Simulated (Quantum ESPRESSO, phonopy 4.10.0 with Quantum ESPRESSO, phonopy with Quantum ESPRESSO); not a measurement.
## PmS: heat capacity C_V against temperature, fitted and tested on a withheld row

System: PmS, 1 Pm and 1 S in the cell, space group Fm-3m. Cell as run: a = 4.028, b = 4.028, c = 4.028 Å, angles 60.0, 60.0, 60.0°, 2 atoms.

Method: DFT PBE, scalar-relativistic, plane waves, PseudoDojo norm-conserving, 4f in core pseudopotentials (phonopy 4.10.0 with Quantum ESPRESSO 7.5). Settings shared by all rows: cutoff 44 Ry, 5×5×5 k-mesh, Marzari-Vanderbilt occupations, smearing width 0.02 Ry, 2×2×2 supercell, displacement 0.02 Å, n displaced cells 2. The files freeze the 4f shell of Pm into the core, so its moment is left out. These are harmonic frequencies at zero temperature: anharmonic shifts and linewidths and thermal expansion are left out. Spin-orbit coupling is left out, which can matter for the heavy elements here. The runs are without spin polarisation, although the cell has an odd electron count or an open d or f shell, so a magnetic state was not tested. The 4f electrons are frozen in the core as for a trivalent ion, so their moments and any magnetic order are left out.

Harmonic thermodynamic functions per atom, summed over the density of states scaled to three modes an atom; melting is ignored.

The table, with one value held back:

```
temperature (K)  heat capacity C_V (J/mol-atom/K)
              0                              0.00
             50                              8.59
            100                             15.52
            200                             21.53
            300                             23.30
            400                                 ?
            500                             24.32
            600                             24.51
            700                             24.62
            800                             24.70
            900                             24.75
           1000                             24.79
```

Fit the rows given and predict the heat capacity C_V at temperature = 400 K.

**Law.** At high temperature the harmonic heat capacity approaches 3R as C_V = 3R (1 − Θ²/20T² + b/T⁴), a parabola in 1/T², with Θ the second-moment Debye temperature. Only rows above 0.85 × 3R are used. In symbols, C_V = c0 + c1 w + c2 w², w = 10⁴/T², with heat capacity C_V in J/mol-atom/K.

**Fit.** Least squares on 8 rows gives c0 = 24.9417, c1 = -15.7341 and c2 = 8.3567.

```
temperature (K)         w  computed     fit  computed − fit
            200      0.25     21.53  21.530           0.000
            300   0.11111     23.30  23.297           0.003
            500      0.04     24.32  24.326          -0.006
            600  0.027778     24.51  24.511          -0.001
            700  0.020408     24.62  24.624          -0.004
            800  0.015625     24.70  24.698           0.002
            900  0.012346     24.75  24.749           0.001
           1000      0.01     24.79  24.785           0.005
```

The intercept, 24.94, stands against 3R = 24.94 J/(mol K). From the linear term, Θ = √(−20 × 10⁴ c1 / c0) = 355 K.

**Prediction.** At temperature = 400 K, w = 0.0625, so the law predicts 23.991 J/mol-atom/K. The computed value is 23.99 J/mol-atom/K, within one unit of its last digit of the prediction. The row lies between fitted rows, so this is an interpolation. The miss is of the size of the rounding of the printed values.

[Host names and launcher messages were left out of these logs when they were recorded.]

[Logs are printed without paths, hosts, clocks, repeated set-up lines and the standing remarks that a program may print on its own settings, such as how far it seeks lower states.]

[Hosts, paths, dates, database ids (printed as entryN), source tags and the programs' standing remarks are cut or masked in the printed files.]
